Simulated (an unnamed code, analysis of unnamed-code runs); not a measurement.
# The vacancy V_O in MgO (Fm-3m) at charge +1

One charge state (+1) of a vacancy in MgO (Fm-3m), run in a cell of 54 host atoms with 1 O taken out.

Program: the unnamed code. Level of theory: plane-wave PAW DFT, PBEsol; relaxation and single points of a defect supercell at fixed charge in a uniform background. Results are calculated unless marked as measured.

## (1) Set-up

The cell holds 53 atoms: 27 Mg and 26 O. Its edges and angles: a = 8.941 Å, b = 8.941 Å, c = 8.941 Å, α = 60.0°, β = 60.0°, γ = 60.0°. It derives from MgO (space group Fm-3m). Nearest the centre at fractional (0.500, 0.500, 0.500): Mg28 at 2.11 Å, Mg32 at 2.11 Å, Mg44 at 2.11 Å, Mg34 at 2.11 Å, Mg50 at 2.11 Å, Mg46 at 2.11 Å, O12 at 2.98 Å, O16 at 2.98 Å. The cell carries charge +1.

Structure file:

```xyz
53
Lattice="0.0000 6.3223 6.3223 6.3223 0.0000 6.3223 6.3223 6.3223 0.0000" Properties=species:S:1:pos:R:3 pbc="T T T"
Mg    0.0000    0.0000    0.0000
O     2.1074    2.1074    2.1074
Mg    2.1074    2.1074    0.0000
O     4.2149    4.2149    2.1074
Mg    4.2149    4.2149    0.0000
O     6.3223    6.3223    2.1074
Mg    2.1074    0.0000    2.1074
O     4.2149    2.1074    4.2149
Mg    4.2149    2.1074    2.1074
O     6.3223    4.2149    4.2149
Mg    6.3223    4.2149    2.1074
O     8.4297    6.3223    4.2149
Mg    4.2149    0.0000    4.2149
O     6.3223    2.1074    6.3223
Mg    6.3223    2.1074    4.2149
O     8.4297    4.2149    6.3223
Mg    8.4297    4.2149    4.2149
O    10.5372    6.3223    6.3223
Mg    0.0000    2.1074    2.1074
O     2.1074    4.2149    4.2149
Mg    2.1074    4.2149    2.1074
O     4.2149    6.3223    4.2149
Mg    4.2149    6.3223    2.1074
O     6.3223    8.4297    4.2149
Mg    2.1074    2.1074    4.2149
O     4.2149    4.2149    6.3223
Mg    4.2149    4.2149    4.2149
Mg    6.3223    6.3223    4.2149
O     8.4297    8.4297    6.3223
Mg    4.2149    2.1074    6.3223
O     6.3223    4.2149    8.4297
Mg    6.3223    4.2149    6.3223
O     8.4297    6.3223    8.4297
Mg    8.4297    6.3223    6.3223
O    10.5372    8.4297    8.4297
Mg    0.0000    4.2149    4.2149
O     2.1074    6.3223    6.3223
Mg    2.1074    6.3223    4.2149
O     4.2149    8.4297    6.3223
Mg    4.2149    8.4297    4.2149
O     6.3223   10.5372    6.3223
Mg    2.1074    4.2149    6.3223
O     4.2149    6.3223    8.4297
Mg    4.2149    6.3223    6.3223
O     6.3223    8.4297    8.4297
Mg    6.3223    8.4297    6.3223
O     8.4297   10.5372    8.4297
Mg    4.2149    4.2149    8.4297
O     6.3223    6.3223   10.5372
Mg    6.3223    6.3223    8.4297
O     8.4297    8.4297   10.5372
Mg    8.4297    8.4297    8.4297
O    10.5372   10.5372   10.5372
```

Known beforehand: the electronic dielectric constant, 3.24, and the static one, 10.37, from a response run on this crystal (DFPT, PBEsol) at that run's own cell.

The cell's shortest repeat is 8.9 Å.

The total moment is held at 1 μB.

## (2) Relaxation, PBEsol

Random displacements of about 0.05 Å break the site symmetry at the start, so that the relaxation can reach a distorted minimum if there is one. Forces are taken at the zone centre alone. The cell holds 1 electron fewer than the neutral one, with a uniform background that keeps it neutral on the whole. The electron count is odd, so at least one spin is unpaired; this run locks the moment at 1 μB.

The input, qp1_M1.relax_smeared/input.yaml:

```yaml
crystal:
  lattice:
    - [0.0, 2.10743285, 2.10743285]
    - [2.10743285, 0.0, 2.10743285]
    - [2.10743285, 2.10743285, 0.0]
  atoms:
    - { symbol: Mg, position: [0.0, 0.0, 0.0] }
    - { symbol: O, position: [0.5, 0.5, 0.5] }
  supercell: [3, 3, 3]
  defects: [{ vacancy: 27 }]
total_charge: 1
basis:
  ecutwfc: 420
  xc_grid: 2
hamiltonian:
  xc: pbesol
  pseudopotentials: { kind: paw, paw: { folder: soft_1 }, xc_functional: pbe }
kpoints:
  mp_grid: { grid: [1, 1, 1] }
magnetization:
  spin_polarized: true
  initial_magnetization: 1
  spin_locking: { lock_magnetization: hard }
scf:
  occupations: { method: fermi_dirac, width: 0.01 }
  max_iter: 100
output:
  forces: true
  charged_corrections: { epsilon: 3.24, static_epsilon: 10.37 }
relax:
  f_tol: 0.01
  max_steps: 80
  random_displacement: { amplitude: 0.05, seed: 4053 }
checkpoint:
  write: "../qp1_M1.relax_smeared.run"
  compress: false
  write_wavefunctions: true
  write_every: 100000
```

On the command line:

```console
dft run input.yaml --threads 4 --pin off --max-ram 11304MiB --backend cpu --events-out ev --progress --plain --runs-dir out
```

Numbers of over 12 decimals in the logs are rounded to 6 here.

Log:

```text
[... repeated set-up lines and file paths are left out, and long positions are rounded to six places ...]
Engine: dft, aarch64-unknown-linux-gnu
Pseudopotentials: kind: paw
Pseudopotential: Mg, paw, valence charge 10, recommended cutoff 420 eV (normal), soft_1/Mg.paw
Pseudopotential: O, paw, valence charge 6, recommended cutoff 420 eV (normal), soft_1/O.paw
Functional definition: PBEsol
  exchange = pbesol_x
  correlation = pbesol_c
Crystal: 53 atoms, lattice volume = 505.423 Å³
Basis set: ecut = 420 eV, 9841 PW (Γ), exchange–correlation on 120×120×120 points (8 copies of the dense FFT grid, shifted against one another)
Bands: 266, of which v1, the nominal top of the filled ones, is band 213 counted from 1 (212 counted from 0)
Symmetry: 1 space group operations
k-points: 1
Non-local potential: Mg, projectors of the file, l = 0: 3, l = 1: 2, l = 2: 1
Non-local potential: O, projectors of the file, l = 0: 2, l = 1: 2, l = 2: 1
PAW form: soft (Blöchl's): semilocal exchange-correlation on the pseudo side does not see the compensation charge
PAW frozen core: Mg, regenerated for the run's functional, and the local potential with it (the file was generated under x = pbe(κ = 0.804, μ = 0.219515), c = pbe(β = 0.066725))
PAW frozen core: O, regenerated for the run's functional, and the local potential with it (the file was generated under x = pbe(κ = 0.804, μ = 0.219515), c = pbe(β = 0.066725))
PAW one-centre angular grid: Mg, 110 points (default); XC on 64 Gauss nodes
PAW one-centre angular grid: O, 110 points (default); XC on 64 Gauss nodes
Initial density: superposition of atomic densities (chi_scale 0.1, normalization cell, long waves kept (reshape's long-wave potential 0.30 eV rms))
Starting moments: Σ|m| = 1 μB on 53 of 53 sites
Initial wavefunctions: pseudopotential atomic-orbital guess
Functional: x = pbesol(κ = 0.804, μ = 0.123457), c = pbesol(β = 0.046)
SCF iter   1: F=—  HF=-66291.653528 eV  |F-HF|=—  |Δ(HF+E_count)|=         —  Δρ=3.96e-2 (↑3.58e-2 ↓3.96e-2)  dr2=1.50e1  dr2_m=7.91e-2  M=1.000 μB ∫|m|=1.037 μB  β_m=0.30  ethr=3.10e-3  ⟨swp⟩=6.0  Hψ=2244  notcnv=0
preconditioner: auto → Resta (q_TF=auto, 2.651 Å⁻¹)  ε∞=3.5  [insulator: Δε(μ)=0.981 eV  Ē_g=15.167 eV  σ=0.010 eV  W_gap=1.00  n_scr=168 (ndim 8)  ℏωp=23.9 eV  f_vac=0.000  D(μ)=0.00/eV (n_scr^D=0)  ε∞_Penn≈3.5]
spin=Collinear: Resta preconditioning applied to the charge; magnetization (m = ρ↑ − ρ↓) channel mixes plain (no charge-response kernel on spin).
SCF iter   2: F=—  HF=-66290.488507 eV  |F-HF|=—  |Δ(HF+E_count)|=    1.17e0  Δρ=2.75e-2 (↑2.48e-2 ↓2.75e-2)  dr2=7.79e0  dr2_m=4.36e-2  M=1.000 μB ∫|m|=1.040 μB  β_m=0.62  ethr=3.10e-3  ⟨swp⟩=2.0  Hψ=621  notcnv=0  defer=90
SCF iter   3: F=—  HF=-66290.826409 eV  |F-HF|=—  |Δ(HF+E_count)|=   3.38e-1  Δρ=4.47e-3 (↑4.46e-3 ↓4.47e-3)  dr2=2.59e-1  dr2_m=9.69e-4  M=1.000 μB ∫|m|=1.052 μB  β_m=0.70  ethr=1.83e-3  ⟨swp⟩=2.5  Hψ=817  notcnv=0  defer=97
SCF iter   4: F=—  HF=-66290.892904 eV  |F-HF|=—  |Δ(HF+E_count)|=   6.65e-2  Δρ=1.55e-3 (↑1.42e-3 ↓1.55e-3)  dr2=3.69e-2  dr2_m=7.68e-5  M=1.000 μB ∫|m|=1.053 μB  β_m=0.68  ethr=6.10e-5  ⟨swp⟩=2.5  Hψ=716  notcnv=0  defer=98
SCF iter   5: F=—  HF=-66290.892546 eV  |F-HF|=—  |Δ(HF+E_count)|=   3.58e-4  Δρ=4.67e-4 (↑4.67e-4 ↓4.53e-4)  dr2=2.38e-3  dr2_m=1.79e-5  M=1.000 μB ∫|m|=1.052 μB  β_m=0.77  ethr=8.69e-6  ⟨swp⟩=2.5  Hψ=655  notcnv=0  defer=98
SCF iter   6: F=—  HF=-66290.893544 eV  |F-HF|=—  |Δ(HF+E_count)|=   9.99e-4  Δρ=2.02e-4 (↑1.99e-4 ↓2.02e-4)  dr2=5.14e-4  dr2_m=1.01e-6  M=1.000 μB ∫|m|=1.051 μB  β_m=0.70  ethr=5.59e-7  ⟨swp⟩=2.0  Hψ=697  notcnv=0  defer=98
SCF iter   7: F=—  HF=-66290.893554 eV  |F-HF|=—  |Δ(HF+E_count)|=   1.02e-5  Δρ=3.53e-5 (↑3.30e-5 ↓3.53e-5)  dr2=1.30e-5  dr2_m=5.67e-8  M=1.000 μB ∫|m|=1.051 μB  β_m=0.77  ethr=1.21e-7  ⟨swp⟩=2.0  Hψ=643  notcnv=0  defer=98
SCF iter   8: F=-66290.893564 eV  HF=-66290.893564 eV  |F-HF|=1.20e-7  |Δ(HF+E_count)|=   9.17e-6  Δρ=1.24e-5 (↑1.22e-5 ↓1.24e-5)  dr2=1.85e-6  dr2_m=1.01e-8  M=1.000 μB ∫|m|=1.051 μB  ethr=5.88e-10  ⟨swp⟩=4.0  Hψ=1563  notcnv=0
SCF 1 converged in 8 iterations: F = -66290.893564 eV  dr2 = 1.85e-6
  greatest PAW one-centre occupation: 1.000 electrons in one spin orbital (limit 2), on the Mg atom at site 39 (counted from 0), in its partial waves of l = 0
relax step   1: F+E_penalty+E_count = -66290.89356378 eV  Δ(F+E_penalty+E_count) = +0.000e0 eV  max|allowed force component| = 2.048e0 eV/Å  Δτ_max = 0.0000 Å  (8 SCF iters, dr2 threshold 2.50e-6 eV, accepted)
[... the SCF cycles and remarks between the steps are left out from here to the last step ...]
relax step   2: F+E_penalty+E_count = -66291.77039822 eV  Δ(F+E_penalty+E_count) = -8.768e-1 eV  max|allowed force component| = 5.599e-1 eV/Å  Δτ_max = 0.1208 Å  (6 SCF iters, dr2 threshold 1.00e-4 eV, accepted)
relax step   3: F+E_penalty+E_count = -66292.07260639 eV  Δ(F+E_penalty+E_count) = -3.022e-1 eV  max|allowed force component| = 2.035e-2 eV/Å  Δτ_max = 0.0557 Å  (5 SCF iters, dr2 threshold 1.96e-5 eV, accepted)
relax step   4: F+E_penalty+E_count = -66292.07261277 eV  Δ(F+E_penalty+E_count) = -6.378e-6 eV  max|allowed force component| = 2.008e-2 eV/Å  Δτ_max = 0.0000 Å  (4 SCF iters, accepted)
SCF iter   1: F=—  HF=-66292.073526 eV  |F-HF|=—  |Δ(HF+E_count)|=         —  Δρ=1.05e-4 (↑9.62e-5 ↓1.05e-4)  dr2=1.64e-4  dr2_m=6.58e-7  M=1.000 μB ∫|m|=1.055 μB  β_m=0.30  ethr=3.39e-7  ⟨swp⟩=5.5  Hψ=1165  notcnv=0  defer=94
SCF iter   2: F=—  HF=-66292.073514 eV  |F-HF|=—  |Δ(HF+E_count)|=   1.20e-5  Δρ=7.58e-5 (↑6.93e-5 ↓7.58e-5)  dr2=8.37e-5  dr2_m=3.26e-7  M=1.000 μB ∫|m|=1.055 μB  β_m=0.65  ethr=3.86e-8  ⟨swp⟩=1.0  Hψ=612  notcnv=0  defer=94
SCF iter   3: F=—  HF=-66292.072856 eV  |F-HF|=—  |Δ(HF+E_count)|=   6.58e-4  Δρ=1.11e-5 (↑1.08e-5 ↓1.11e-5)  dr2=1.75e-6  dr2_m=1.86e-9  M=1.000 μB ∫|m|=1.055 μB  β_m=0.61  ethr=1.97e-8  ⟨swp⟩=2.0  Hψ=809  notcnv=0  defer=94
SCF iter   4: F=—  HF=-66292.072856 eV  |F-HF|=—  |Δ(HF+E_count)|=   1.81e-7  Δρ=4.00e-6 (↑3.91e-6 ↓4.00e-6)  dr2=2.04e-7  dr2_m=9.25e-10  M=1.000 μB ∫|m|=1.055 μB  β_m=0.76  ethr=4.11e-10  ⟨swp⟩=2.0  Hψ=646  notcnv=0  defer=94
SCF iter   5: F=-66292.072856 eV  HF=-66292.072856 eV  |F-HF|=1.02e-8  |Δ(HF+E_count)|=   4.82e-8  Δρ=1.25e-6 (↑1.12e-6 ↓1.25e-6)  dr2=2.18e-8  dr2_m=8.69e-11  M=1.000 μB ∫|m|=1.055 μB  ethr=2.35e-11  ⟨swp⟩=4.0  Hψ=1402  notcnv=0
SCF 5 converged in 5 iterations: F = -66292.072856 eV  dr2 = 2.18e-8
relax step   5: F+E_penalty+E_count = -66292.07285623 eV  Δ(F+E_penalty+E_count) = -2.435e-4 eV  max|allowed force component| = 6.168e-4 eV/Å  Δτ_max = 0.0023 Å  (5 SCF iters, accepted)
NSCF: frozen V_eff on 1 k-points
the band table was solved once a step of the walk had ended and its energy, with any forces and stress, was formed, with the checks that follow a solve (2080 applications of the Hamiltonian). They found nothing against the state; [...]
SCF converged after 5 iterations
Magnetization: 1.0000 μB (213.0000 up, 212.0000 down)
Absolute magnetization: 1.0481 μB (∫|ρ↑−ρ↓|, with the PAW one-centre terms)
Spin contamination: 0.0026 ħ² per cell (⟨S²⟩ above its minimum at these occupations)
Per-site moments (μB) at R_I (Å): [(0.000144919, 0.863364), (0.000514366, 0.868224), (0.00142969, 0.868228), [... 50 left out ...]
Free energy (F): -66292.072856 eV
Harris-Foulkes:  -66292.072856 eV  (|F-HF|=1.02e-8)
Internal energy: -66292.072856 eV  (E = F + TS)
E sigma→0 (E₀):  -66292.072856 eV
Fermi energy:    9.988172 (↑ 11.127944, ↓ 9.229075) eV
--- Per-component energies (eV) ---
  E_band       = -7983.797618
  E_kinetic    = 6377.329811
  E_local      = -46264.101907  (includes V_loc(G=0)·N_el)
  E_nonlocal   = 6633.655964
  E_hartree    = 15431.340662
  E_xc         = -2601.497856
  E_vxc        = -3351.015886  (∫ρ·V_xc dr)
  E_paw        = -11895.471113  (= ΣΔE_a)
  E_vpaw       = -2242.374327  (= ΣTr[D̂ρ^β])
  E_aug_tail   = 0.018900  (compensation charges beyond the density's cutoff)
  E_ewald      = -33975.854085
  E_core_change = 2.506769  (= ΣΔE_core)
  E_smearing   = -0.000000  (= −TS)
  E_closure    = 0.000000  (closes the sum)
  E_deformation_potential = 18.046856  (in the stress; not in F)
  Σ components = -66292.072856   (vs F -66292.072856, Δ=0.00e0)
--- Forces (eV/Å), atoms counted from 1 ---
  atom   1  Mg    -0.00005392     0.00015007    -0.00004972
  atom   2  O      0.00019511    -0.00006182     0.00005907
  [... 9 atoms left out ...]
  atom  12  O      0.00032319    -0.00014255    -0.00005132
  [... 3 atoms left out ...]
  atom  16  O     -0.00011322    -0.00016683     0.00000869
  [... 11 atoms left out ...]
  atom  28  Mg     0.00024715     0.00043364     0.00046780
  atom  29  O      0.00004292     0.00008515     0.00009270
  [... 1 atom left out ...]
  atom  31  O     -0.00013913    -0.00004365    -0.00011247
  atom  32  Mg     0.00018949     0.00035202     0.00013893
  [... 1 atom left out ...]
  atom  34  Mg    -0.00042650     0.00017846    -0.00010288
  [... 9 atoms left out ...]
  atom  44  Mg     0.00029966     0.00032460     0.00010611
  [... 1 atom left out ...]
  atom  46  Mg     0.00010367    -0.00046835     0.00001684
  [... 3 atoms left out ...]
  atom  50  Mg     0.00026639    -0.00007863    -0.00050009
  [... 3 atoms left out ...]
  max |Σ_I F_I| component: 9.24e-5 eV/Å
--- Charged-cell corrections in eV (Makov–Payne, q = +1.000 e, ε = 10.370) ---
  F (periodic)     = -66292.072856  (uncorrected; the corrections below are reported, never added to it)
  E_corr1          = +0.251747  (monopole, q²α_M/2εL)
  F Makov-Payne    = -66291.821109  (F + E_corr1; no measured alignment; for a localised charge, not one spread in a band: unchecked)
  no potential alignment in this run, which stands beside a crystal: run the host's input off dft write-host-input, and read the two finished runs by dft place-levels (neither reads a slab, a wire or a sheet, whose cell leaves a vacuum)
--- Band table (eV) ---
  k-point 0 ↑: bands = ["-64.2493", "-64.2478", "-64.2478", "-64.2477", [... 258 left out ...] "20.0232", "20.0232", "20.1187", "20.1187"]
  k-point 0 ↓: bands = ["-64.2398", "-64.2384", "-64.2383", "-64.2383", [... 258 left out ...] "20.1251", "20.1251", "20.1309", "20.1309"]
--- Relaxed structure (5 steps of the walk, 5 accepted, 0 SCFs on fresh bases) ---
  F+E_penalty+E_count = -66292.07285623 eV   max|allowed force component| = 6.168e-4 eV/Å
  atoms:
    - { symbol: Mg, position: [9.7422856357995e-6, 8.582331986552291e-7, 0.000505] }
    - { symbol: O, position: [0.166471, 0.166453, 0.166964] }
    [... 9 atoms left out ...]
    - { symbol: O, position: [0.169562, 0.499995, 0.830955] }
    [... 3 atoms left out ...]
    - { symbol: O, position: [0.169557, 0.830452, 0.500508] }
    [... 11 atoms left out ...]
    - { symbol: Mg, position: [0.325025, 0.325013, 0.675486] }
    - { symbol: O, position: [0.500010, 0.499998, 0.830960] }
    [... 1 atom left out ...]
    - { symbol: O, position: [0.500012, 0.830452, 0.170051] }
    - { symbol: Mg, position: [0.325026, 0.674982, 0.325521] }
    [... 1 atom left out ...]
    - { symbol: Mg, position: [0.325026, 0.674985, 0.675489] }
    [... 9 atoms left out ...]
    - { symbol: Mg, position: [0.674992, 0.325015, 0.325520] }
    [... 1 atom left out ...]
    - { symbol: Mg, position: [0.674996, 0.325012, 0.675492] }
    [... 3 atoms left out ...]
    - { symbol: Mg, position: [0.675001, 0.674980, 0.325518] }
    [... 3 atoms left out ...]
```

The job ended after 26 s (4 threads of Arm Neoverse V1, shared host; peak memory 1.1 GiB; 1.7 min of CPU time).

Relaxation path:

```
step  energy less that of the first step (eV)  largest force component (eV/Å)
   1                                   0.0000                          2.0476
   2                                  -0.8768                          0.5599
   3                                  -1.1790                          0.0203
   4                                  -1.1790                          0.0201
   5                                  -1.1793                          0.0006
```

The atoms that moved most (Å, from the sites as typed, ahead of the random displacement, the mean shift of all atoms taken out):

```
atom      dx      dy      dz  length
Mg50   0.000   0.000   0.105   0.105
Mg46   0.000   0.105   0.000   0.105
Mg34   0.105   0.000   0.000   0.105
Mg28   0.000   0.000  -0.105   0.105
Mg32   0.000  -0.105   0.000   0.105
Mg44  -0.105   0.000   0.000   0.105
 O12  -0.018   0.000   0.018   0.026
 O45   0.000  -0.018  -0.018   0.026
```

The largest force component ends at 0.0006 eV/Å, within the tolerance of 0.01 eV/Å. The energy fell by 1.18 eV, counted from the randomly displaced start.

The atoms nearest to the centre after the run:

```
atom  distance (Å)
Mg32         2.209
Mg44         2.209
Mg28         2.213
Mg50         2.213
Mg34         2.216
Mg46         2.216
 O26         2.950
 O10         2.952
 O22         2.952
 O31         2.952
 O43         2.952
 O16         2.955
 O39         2.955
 O12         2.957
 O24         2.957
 O33         2.957
```

(Part 1 of 2 ends here.)

[Logs are printed without paths, hosts, clocks, repeated set-up lines and the standing remarks that a program may print on its own settings, such as how far it seeks lower states.]

[Hosts, paths, dates, database ids (printed as entryN), source tags and the programs' standing remarks are cut or masked in the printed files.]

[A defect's name tells the site on which it was built; relaxed atoms can leave that site.]

[For some hosts the program warned that the k-mesh of the response run may be too coarse for force constants and the static dielectric constant; such warnings are not shown here.]
